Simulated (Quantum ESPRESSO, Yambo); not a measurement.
# InP (F-43m): Bethe-Salpeter spectra with Yambo, part 2 of 3

Wanted: excitons and ε₂ of InP (F-43m), with cost.

Quantum ESPRESSO 7.5 and Yambo 5.3.0; PBE and many-body steps on it, plane waves. Known limits of the many-body steps: not at the basis limit; exchange with frozen shells missing; mesh may overstate the screening; no spin-orbit coupling; coarse k mesh; bindings not settled in the k mesh.

So far. Step 4 (Screening and self-energy, 4×4×4 mesh, 123 bands …): The gap on the mesh goes from 0.71 eV to 1.05 eV, a correction of +0.34 eV. Step 5 (Excitons): The lowest state lies at 0.999 eV, 0.048 eV under the direct gap.

The database entry behind the starting cell differs from later determinations by our own check (0.1 to 0.3 % short, probably kX units), so it need not match the best structure at ambient conditions.

**6. Levels from G0W0**

This step: Bethe-Salpeter equation on PBE with G0W0 levels, plane waves, norm-conserving pseudopotentials.

bse4.in

```
optics
bss
bse
em1s
dipoles
rim_cut
RandQpts= 1000000
RandGvec= 1 RL
Chimod= "HARTREE"
BSKmod= "SEX"
BSEmod= "resonant"
BSSmod= "d"
BSENGexx= 30 Ry
BSENGBlk= 6 Ry
% BSEQptR
 1 | 1 |
%
% BSEBands
 7 | 14 |
%
% BEnRange
 0 | 5 | eV
%
% BDmRange
 0.1 | 0.1 | eV
%
BEnSteps= 101
% BLongDir
 1 | 0 | 0 |
%
% BndsRnXs
 1 | 62 |
%
NGsBlkXs= 6 Ry
% LongDrXs
 1 | 1 | 1 |
%
KfnQPdb= "E < ./gw1/ndb.QP"
WRbsWF
```

Run with:

```sh
$ OMP_NUM_THREADS=1 mpirun -n 8 yambo -F bse4.in -J bse4,bse3_W -C bse4 > bse4.log
```

Log:

```text
 Yambo, version 5.3.0

 [02] CORE Variables Setup
 =========================

  [... cell, symmetries and grids as in the set-up ...]

  [02.05] Energies & Occupations
  ==============================

  [X] === General ===
  [X] Electronic Temperature                        :  0.000000  0.000000 [eV K]
  [X] Bosonic    Temperature                        :  0.000000  0.000000 [eV K]
  [X] Finite Temperature mode                       : no
  [X] El. density                                   :  0.35762E+24 [cm-3]
  [X] Fermi Level                                   :  7.148146 [eV]

  [X] === Gaps and Widths ===
  [X] Conduction Band Min                           :  0.709402 [eV]
  [X] Valence Band Max                              :  0.000000 [eV]
  [X] Filled Bands                                  :   9
  [X] Empty Bands                                   :   10  123
  [X] Direct Gap                                    :  0.709402 [eV]
  [X] Direct Gap localized at k                     :  1
  [X] Indirect Gap                                  :  0.709402 [eV]
  [X] Indirect Gap between kpts                     :  1  1
  [X] Last valence band width                       :  2.910621 [eV]
  [X] 1st conduction band width                     :  3.585710 [eV]

 [03] Transferred momenta grid and indexing
 ==========================================

 IBZ Q-points                                      :   8
 BZ  Q-points                                      :   64

 K/Q-points units:
 rlu = crystal or reduced units; cc = cartesian coordinates; iku = interal k-units

 Q [1]          [rlu]:  0.000000  0.000000  0.000000
 Q [2]          [rlu]:  0.54193E-16  0.26437E-16  0.25000
 Q [3]          [rlu]: -0.10839E-15 -0.52875E-16 -0.50000
[...]
[K+QP] Valence Band Max                           : -0.869570E-4 [eV]
  [K+QP] Filled Bands                               :   9
  [K+QP] Empty Bands                                :   10  123
  [K+QP] Direct Gap                                 :  1.046495 [eV]
  [K+QP] Direct Gap localized at k                  :  1
  [K+QP] Indirect Gap                               :  1.046495 [eV]
  [K+QP] Indirect Gap between kpts                  :  1  1
  [K+QP] Last valence band width                    :  3.345702 [eV]
  [K+QP] 1st conduction band width                  :  3.734085 [eV]

  [coarse-grid] Minimum Bare Gap        [ev]:  0.709402
  [coarse-grid] Minimum Gap Correction  [ev]:  0.337093

  Eqp @ K [1]
   -14.2473     -14.2473     -14.2473     -14.0986     -14.0986     -11.5187    -0.947555E-4   0.00000
  -0.869570E-4   1.04641      4.35900      4.35910      4.35903      8.76251      9.58862      9.58862
   11.41292  11.41292  11.41292  14.10463  21.84602  21.84602  21.84602  24.29801
  Eqp @ K [2]
[...]
Eqp @ K [3]
[...]
Eqp @ K [4]
[...]
Eqp @ K [5]
[...]
[... 2 further k-points ...]
  Eqp @ K [8]
[...]
-3.34579   4.78049   4.93480   5.92813   6.61975  10.52156  11.59905  12.40992
   12.42076  14.85455  17.07181  17.72228  17.82292  17.95345  18.90821  19.38571

 [06] Dipoles
 ============

  [06.01] Setup: observables and procedures
  =========================================

  [WARNING] [r,Vnl^pseudo] included in position and velocity dipoles.

  [WARNING] In case H contains other non local terms, these are neglected

 [07] Static Dielectric Matrix
 =============================

    [08.01.05.02] Main kernel loop
    ==============================

    [08.01.05.03] Wave-Function Phases
    ==================================

    [BSE] WF phases found       :  52.79948 [o/o]

   [08.01.06] BSE solver(s) @q1
   ============================

   [SLK-Digonalization]  Pools        :  2
   [SLK-Digonalization]  BLACS grid   :  2  2

   [08.01.07] Diago Solver @q1
   ===========================

 [11] Game Over & Game summary
```

Numbers from this step:

```yaml
transitions_in_the_window: 960
direct_gap_of_the_transition_levels: 1.046 eV
lowest_state: 0.9999 eV
first_strong_exciton_over_a_fiftieth_of_the_strongest_listed: 0.9999 eV
binding_of_the_lowest_state_below_the_direct_gap: 0.04653 eV
coulomb_term_of_one_mesh_cell: 0.06835 eV
```

The binding is 0.68 times the screened Coulomb term of one mesh cell (0.07 eV), so it is not shown settled.

The lowest state lies at 1.000 eV, 0.047 eV under the direct gap.

The ε₂ has structure finer than the step of the table below, so its rows give means over 0.2 eV, whole bins alone (the curve runs from 0 to 5 eV). Peaks (eV: height): BSE 1.00: 115, 2.70: 85.2, 4.55: 41.5; no electron-hole interaction 1.05: 101, 2.80: 64.2.

Field along x; broadening 0.1 eV; transition window only. Limits: finite bands, cutoff and mesh; exchange with frozen shells missing; mesh may overstate the screening; no spin-orbit coupling; coarse k mesh; exciton not shown settled in the k mesh. The ε₂ by photon energy; means over each step:

| photon energy (eV) | BSE | no electron-hole interaction |
| --- | --- | --- |
| 0.2 | 2.01 | 1.59 |
| 0.4 | 3.44 | 2.63 |
| 0.6 | 7.46 | 5.30 |
| 0.8 | 27.3 | 16.5 |
| 1.0 | 89.4 | 72.8 |
| 1.2 | 27.9 | 36.3 |
| 1.4 | 7.93 | 8.57 |
| 1.6 | 4.16 | 3.97 |
| 1.8 | 3.18 | 2.71 |
| 2.0 | 3.37 | 2.48 |
| 2.2 | 5.07 | 3.03 |
| 2.4 | 12.5 | 5.23 |
| 2.6 | 57.1 | 16.4 |
| 2.8 | 44.7 | 51.4 |
| 3.0 | 20.6 | 35.7 |
| 3.2 | 7.69 | 15.1 |
| 3.4 | 3.59 | 4.89 |
| 3.6 | 2.74 | 3.01 |
| 3.8 | 2.95 | 2.72 |
| 4.0 | 4.72 | 3.54 |
| 4.2 | 14.7 | 8.06 |
| 4.4 | 35.0 | 23.2 |
| 4.6 | 35.3 | 29.5 |
| 4.8 | 21.6 | 29.1 |

The program warns that the window of bands cuts a degenerate level, which breaks the symmetry of states and spectrum.

**7. Triplet (no exchange term)**

This step: Bethe-Salpeter equation on PBE with a scissors shift, plane waves, norm-conserving pseudopotentials.

bse5.in, as its differences from bse4.in of step 6:

```diff
@@ -12,3 +12,3 @@
 BSSmod= "d"
-BSENGexx= 30 Ry
+BSENGexx= 1 RL
 BSENGBlk= 6 Ry
@@ -37,3 +37,5 @@
 %
-KfnQPdb= "E < ./gw1/ndb.QP"
+% KfnQP_E
+ 0.337 | 1.0 | 1.0 |
+%
 WRbsWF
```

Run with:

```sh
$ OMP_NUM_THREADS=1 mpirun -n 8 yambo -F bse5.in -J bse5,bse3_W -C bse5 > bse5.log
```

Log:

```text
 Yambo, version 5.3.0

 [02] CORE Variables Setup
 =========================

  [... cell, symmetries and grids as in the set-up ...]

  [02.05] Energies & Occupations
  ==============================

  [X] === General ===
  [X] Electronic Temperature                        :  0.000000  0.000000 [eV K]
  [X] Bosonic    Temperature                        :  0.000000  0.000000 [eV K]
  [X] Finite Temperature mode                       : no
  [X] El. density                                   :  0.35762E+24 [cm-3]
  [X] Fermi Level                                   :  7.148146 [eV]

  [X] === Gaps and Widths ===
  [X] Conduction Band Min                           :  0.709402 [eV]
  [X] Valence Band Max                              :  0.000000 [eV]
  [X] Filled Bands                                  :   9
  [X] Empty Bands                                   :   10  123
  [X] Direct Gap                                    :  0.709402 [eV]
  [X] Direct Gap localized at k                     :  1
  [X] Indirect Gap                                  :  0.709402 [eV]
  [X] Indirect Gap between kpts                     :  1  1
  [X] Last valence band width                       :  2.910621 [eV]
  [X] 1st conduction band width                     :  3.585710 [eV]

 [03] Transferred momenta grid and indexing
 ==========================================

 IBZ Q-points                                      :   8
 BZ  Q-points                                      :   64

 K/Q-points units:
 rlu = crystal or reduced units; cc = cartesian coordinates; iku = interal k-units

 Q [1]          [rlu]:  0.000000  0.000000  0.000000
 Q [2]          [rlu]:  0.54193E-16  0.26437E-16  0.25000
 Q [3]          [rlu]: -0.10839E-15 -0.52875E-16 -0.50000
[...]
[K+QP] Valence Band Max                           :  0.000000 [eV]
  [K+QP] Filled Bands                               :   9
  [K+QP] Empty Bands                                :   10  123
  [K+QP] Direct Gap                                 :  1.046402 [eV]
  [K+QP] Direct Gap localized at k                  :  1
  [K+QP] Indirect Gap                               :  1.046402 [eV]
  [K+QP] Indirect Gap between kpts                  :  1  1
  [K+QP] Last valence band width                    :  2.910621 [eV]
  [K+QP] 1st conduction band width                  :  3.585710 [eV]

  [coarse-grid] Minimum Bare Gap        [ev]:  0.709402
  [coarse-grid] Minimum Gap Correction  [ev]:  0.337000

  Eqp @ K [1]
   -14.247      -14.247      -14.247      -14.099      -14.099      -11.519     -0.44160E-09 -0.28339E-09
   0.000000  1.046402  4.425216  4.425216  4.425216  8.923203  9.749313  9.749313
   11.57361  11.57361  11.57361  14.26533  22.00671  22.00671  22.00671  24.45871
  Eqp @ K [2]
[...]
Eqp @ K [3]
[...]
Eqp @ K [4]
[...]
Eqp @ K [5]
[...]
[... 2 further k-points ...]
  Eqp @ K [8]
[...]
-2.91062   4.63211   4.71898   5.90883   6.54690  10.51830  11.59579  12.40666
   12.41750  14.85128  17.06854  17.71901  17.81966  17.95019  18.90495  19.38244

 [06] Dipoles
 ============

  [06.01] Setup: observables and procedures
  =========================================

  [WARNING] [r,Vnl^pseudo] included in position and velocity dipoles.

  [WARNING] In case H contains other non local terms, these are neglected

 [07] Static Dielectric Matrix
 =============================

    [08.01.05.02] Main kernel loop
    ==============================

    [08.01.05.03] Wave-Function Phases
    ==================================

    [BSE] WF phases found       :  52.79948 [o/o]

   [08.01.06] BSE solver(s) @q1
   ============================

   [SLK-Digonalization]  Pools        :  2
   [SLK-Digonalization]  BLACS grid   :  2  2

   [08.01.07] Diago Solver @q1
   ===========================

 [11] Game Over & Game summary
```

The lowest triplet lies at 0.972 eV; without spin-orbit coupling triplets are dark, so no spectrum is read.

The program warns that the window of bands cuts a degenerate level, which breaks the symmetry of states and spectrum.

**8. Beyond Tamm-Dancoff**

bse6.in, as its differences from bse5.in of step 7:

```diff
@@ -10,5 +10,5 @@
 BSKmod= "SEX"
-BSEmod= "resonant"
+BSEmod= "coupling"
 BSSmod= "d"
-BSENGexx= 1 RL
+BSENGexx= 30 Ry
 BSENGBlk= 6 Ry
```

Run with:

```sh
$ OMP_NUM_THREADS=1 mpirun -n 8 yambo -F bse6.in -J bse6,bse3_W -C bse6 > bse6.log
```

Log:

```text
 Yambo, version 5.3.0

 [02] CORE Variables Setup
 =========================

  [... cell, symmetries and grids as in the set-up ...]

  [02.05] Energies & Occupations
  ==============================

  [X] === General ===
  [X] Electronic Temperature                        :  0.000000  0.000000 [eV K]
  [X] Bosonic    Temperature                        :  0.000000  0.000000 [eV K]
  [X] Finite Temperature mode                       : no
  [X] El. density                                   :  0.35762E+24 [cm-3]
[...]
[WARNING] In case H contains other non local terms, these are neglected

 [07] Static Dielectric Matrix
 =============================

    [08.01.05.02] Main kernel loop
    ==============================

    [08.01.05.03] Wave-Function Phases
    ==================================

    [BSE] WF phases found       :  52.79948 [o/o]

   [08.01.06] BSE solver(s) @q1
   ============================

   [SLK-Digonalization]  Pools        :  2
   [SLK-Digonalization]  BLACS grid   :  2  2

   [08.01.07] Diago Solver @q1
   ===========================

   [WARNING] Parallel non-herm diag not yet implemented. Switching to LK

 [11] Game Over & Game summary
```

This step gave:

* transitions in the window: 960
* direct gap of the transition levels: 1.046 eV
* lowest state: 0.9967 eV
* first strong exciton (over a fiftieth of the strongest listed): 0.9967 eV
* binding of the lowest state below the direct gap: 0.04974 eV
* Coulomb term of one mesh cell: 0.06835 eV

The binding is 0.73 times the screened Coulomb term of one mesh cell (0.07 eV), so it is not shown settled.

The lowest state lies at 0.997 eV, 0.050 eV under the direct gap.

Field along x; broadening 0.1 eV; transition window only. Limits: finite bands, cutoff and mesh; exchange with frozen shells missing; mesh may overstate the screening; no spin-orbit coupling; coarse k mesh; exciton not shown settled in the k mesh. Table of ε₂ by photon energy; read off at these points:

| photon energy (eV) | BSE | no electron-hole interaction |
| --- | --- | --- |
| 0.00 | 0 | 0 |
| 0.15 | 0.742 | 0.573 |
| 0.25 | 1.34 | 1.02 |
| 0.40 | 2.62 | 1.97 |
| 0.55 | 5.07 | 3.66 |
| 0.70 | 11.3 | 7.58 |
| 0.80 | 22.9 | 14.1 |
| 0.95 | 92.1 | 52.1 |
| 1.00 | 113 | 82.7 |
| 1.10 | 55.4 | 78.1 |
| 1.20 | 22.5 | 30.1 |
| 1.35 | 8.89 | 10.2 |
| 1.50 | 5.02 | 5.15 |
| 1.60 | 3.95 | 3.80 |
| 1.75 | 3.34 | 2.88 |
| 1.90 | 3.52 | 2.66 |
| 2.05 | 4.63 | 2.96 |
| 2.15 | 6.40 | 3.54 |
| 2.30 | 13.6 | 5.56 |
| 2.45 | 47.1 | 11.8 |
| 2.55 | 93.0 | 25.0 |
| 2.70 | 32.2 | 73.3 |
| 2.85 | 13.3 | 41.4 |
| 2.95 | 7.40 | 17.7 |
| 3.10 | 4.19 | 7.09 |
| 3.25 | 3.04 | 4.14 |
| 3.40 | 2.67 | 3.08 |
| 3.50 | 2.72 | 2.82 |
| 3.65 | 3.31 | 2.89 |
| 3.80 | 5.09 | 3.57 |
| 3.90 | 8.10 | 4.66 |
| 4.05 | 24.4 | 9.07 |
| 4.20 | 53.4 | 26.7 |
| 4.30 | 39.5 | 38.0 |
| 4.45 | 19.2 | 41.7 |
| 4.60 | 16.9 | 52.5 |
| 4.75 | 6.53 | 26.6 |
| 4.85 | 5.20 | 20.3 |
| 5.00 | 2.93 | 11.3 |

The program warns that the window of bands cuts a degenerate level, which breaks the symmetry of states and spectrum.

**9. Finite momentum (q 2)**

bse7.in

```
optics
bss
bse
em1s
dipoles
rim_cut
RandQpts= 1000000
RandGvec= 1 RL
Chimod= "HARTREE"
BSKmod= "SEX"
BSEmod= "resonant"
BSSmod= "d"
BSENGexx= 30 Ry
BSENGBlk= 6 Ry
% BSEQptR
 2 | 2 |
%
% BSEBands
 7 | 14 |
%
% BEnRange
 0 | 4 | eV
%
% BDmRange
 0.1 | 0.1 | eV
%
BEnSteps= 81
% BLongDir
 1 | 0 | 0 |
%
% BndsRnXs
 1 | 62 |
%
NGsBlkXs= 6 Ry
% LongDrXs
 1 | 1 | 1 |
%
% KfnQP_E
 0.337 | 1.0 | 1.0 |
%
WRbsWF
```

Run with:

```sh
$ OMP_NUM_THREADS=1 mpirun -n 8 yambo -F bse7.in -J bse7,bse3_W -C bse7 > bse7.log
```

Log:

```text
 Yambo, version 5.3.0

 [02] CORE Variables Setup
 =========================

  [... cell, symmetries and grids as in the set-up ...]

  [02.05] Energies & Occupations
  ==============================

  [X] === General ===
  [X] Electronic Temperature                        :  0.000000  0.000000 [eV K]
  [X] Bosonic    Temperature                        :  0.000000  0.000000 [eV K]
  [X] Finite Temperature mode                       : no
  [X] El. density                                   :  0.35762E+24 [cm-3]
[...]
=========================================

  [WARNING] [r,Vnl^pseudo] included in position and velocity dipoles.

  [WARNING] In case H contains other non local terms, these are neglected

 [07] Static Dielectric Matrix
 =============================

    [08.01.05.02] Main kernel loop
    ==============================

    [08.01.05.03] Wave-Function Phases
    ==================================

    [BSE] WF phases found       :  52.79948 [o/o]

   [08.01.06] BSE solver(s) @q2
   ============================

   [SLK-Digonalization]  Pools        :  2
   [SLK-Digonalization]  BLACS grid   :  2  2

   [08.01.07] Diago Solver @q2
   ===========================

 [11] Game Over & Game summary
```

This step gave:

| Quantity | Value |
| --- | --- |
| transitions in the window | 960 |
| lowest state | 1.555 eV |
| first strong exciton (over a fiftieth of the strongest listed) | 2.105 eV |

The lowest state lies at 1.555 eV.

Longitudinal response along q; broadening 0.1 eV; transition window only; momentum transfer q number 2. Limits: finite bands, cutoff and mesh; exchange with frozen shells missing; mesh may overstate the screening; no spin-orbit coupling; coarse k mesh; exciton not shown settled in the k mesh. The ε₂ by photon energy; read off at these points:

| photon energy (eV) | BSE | no electron-hole interaction |
| --- | --- | --- |
| 0.00 | 0.0408 | 0.0355 |
| 0.10 | 0.0425 | 0.0368 |
| 0.20 | 0.0443 | 0.0382 |
| 0.30 | 0.0462 | 0.0397 |
| 0.45 | 0.0494 | 0.0422 |
| 0.55 | 0.0517 | 0.0440 |
| 0.65 | 0.0542 | 0.0459 |
| 0.75 | 0.0570 | 0.0479 |
| 0.85 | 0.0600 | 0.0502 |
| 0.95 | 0.0633 | 0.0526 |
| 1.10 | 0.0688 | 0.0566 |
| 1.20 | 0.0731 | 0.0597 |
| 1.30 | 0.0779 | 0.0631 |
| 1.40 | 0.0834 | 0.0669 |
| 1.50 | 0.0899 | 0.0714 |
| 1.60 | 0.0978 | 0.0767 |
| 1.75 | 0.115 | 0.0876 |
| 1.85 | 0.134 | 0.0994 |
| 1.95 | 0.174 | 0.122 |
| 2.05 | 0.276 | 0.180 |
| 2.15 | 0.299 | 0.238 |
| 2.25 | 0.216 | 0.170 |
| 2.40 | 0.201 | 0.145 |
| 2.50 | 0.217 | 0.151 |
| 2.60 | 0.244 | 0.163 |
| 2.70 | 0.282 | 0.182 |
| 2.80 | 0.338 | 0.207 |
| 2.90 | 0.423 | 0.244 |
| 3.05 | 0.682 | 0.338 |
| 3.15 | 1.12 | 0.465 |
| 3.25 | 2.30 | 0.754 |
| 3.35 | 3.39 | 1.44 |
| 3.45 | 3.69 | 1.88 |
| 3.50 | 4.03 | 2.26 |
| 3.55 | 3.48 | 2.45 |
| 3.70 | 3.07 | 1.66 |
| 3.80 | 5.90 | 2.56 |
| 3.85 | 7.77 | 3.68 |
| 3.90 | 7.67 | 4.78 |
| 4.00 | 5.58 | 4.32 |

The program warns that the window of bands cuts a degenerate level, which breaks the symmetry of states and spectrum.

**10. Finite momentum (q 3)**

bse8.in, as its differences from bse7.in of step 9:

```diff
@@ -15,3 +15,3 @@
 % BSEQptR
- 2 | 2 |
+ 3 | 3 |
 %
```

Run with:

```sh
$ OMP_NUM_THREADS=1 mpirun -n 8 yambo -F bse8.in -J bse8,bse3_W -C bse8 > bse8.log
```

Log:

```text
 Yambo, version 5.3.0

 [02] CORE Variables Setup
 =========================

  [... cell, symmetries and grids as in the set-up ...]

  [02.05] Energies & Occupations
  ==============================

  [X] === General ===
  [X] Electronic Temperature                        :  0.000000  0.000000 [eV K]
  [X] Bosonic    Temperature                        :  0.000000  0.000000 [eV K]
  [X] Finite Temperature mode                       : no
  [X] El. density                                   :  0.35762E+24 [cm-3]
[...]
=========================================

  [WARNING] [r,Vnl^pseudo] included in position and velocity dipoles.

  [WARNING] In case H contains other non local terms, these are neglected

 [07] Static Dielectric Matrix
 =============================

    [08.01.05.02] Main kernel loop
    ==============================

    [08.01.05.03] Wave-Function Phases
    ==================================

    [BSE] WF phases found       :  52.79948 [o/o]

   [08.01.06] BSE solver(s) @q3
   ============================

   [SLK-Digonalization]  Pools        :  2
   [SLK-Digonalization]  BLACS grid   :  2  2

   [08.01.07] Diago Solver @q3
   ===========================

 [11] Game Over & Game summary
```

This step gave:

```yaml
transitions_in_the_window: 960
lowest_state: 1.772 eV
first_strong_exciton_over_a_fiftieth_of_the_strongest_listed: 1.804 eV
```

The lowest state lies at 1.772 eV.

Longitudinal response along q; broadening 0.1 eV; transition window only; momentum transfer q number 3. Limits: finite bands, cutoff and mesh; exchange with frozen shells missing; mesh may overstate the screening; no spin-orbit coupling; coarse k mesh; exciton not shown settled in the k mesh. Table of ε₂ by photon energy; read off at these points:

| photon energy (eV) | BSE | no electron-hole interaction |
| --- | --- | --- |
| 0.00 | 0.0104 | 0.0103 |
| 0.15 | 0.0109 | 0.0108 |
| 0.30 | 0.0115 | 0.0113 |
| 0.40 | 0.0119 | 0.0117 |
| 0.55 | 0.0125 | 0.0123 |
| 0.70 | 0.0133 | 0.0131 |
| 0.85 | 0.0142 | 0.0140 |
| 0.95 | 0.0149 | 0.0146 |
| 1.10 | 0.0161 | 0.0159 |
| 1.25 | 0.0178 | 0.0177 |
| 1.40 | 0.0207 | 0.0208 |
| 1.50 | 0.0242 | 0.0247 |
| 1.65 | 0.0394 | 0.0404 |
| 1.80 | 0.0902 | 0.109 |
| 1.95 | 0.0442 | 0.0627 |
| 2.05 | 0.0330 | 0.0388 |
| 2.20 | 0.0296 | 0.0301 |
| 2.35 | 0.0308 | 0.0291 |
| 2.50 | 0.0343 | 0.0308 |
| 2.60 | 0.0383 | 0.0331 |
| 2.75 | 0.0496 | 0.0390 |
| 2.90 | 0.0851 | 0.0532 |
| 3.05 | 0.165 | 0.0969 |
| 3.15 | 0.122 | 0.0957 |
| 3.30 | 0.170 | 0.143 |
| 3.45 | 0.347 | 0.364 |
| 3.50 | 0.356 | 0.380 |
| 3.60 | 0.279 | 0.338 |
| 3.70 | 0.165 | 0.176 |
| 3.85 | 0.150 | 0.113 |
| 4.00 | 0.282 | 0.139 |

The program warns that the window of bands cuts a degenerate level, which breaks the symmetry of states and spectrum.

(Part 2 of 3 ends here.)

[Paths, hosts, dates, memory and timing lines, banners, echoed tables and standing remarks are left out of the program output.]

[Logs are printed without paths, hosts, clocks, repeated set-up lines and the standing remarks that a program may print on its own settings, such as how far it seeks lower states.]

[Runs of the session that timed out or met a known fault of the program may be left out.]

[Hosts, paths, dates, database ids (printed as entryN), source tags and the programs' standing remarks are cut or masked in the printed files.]
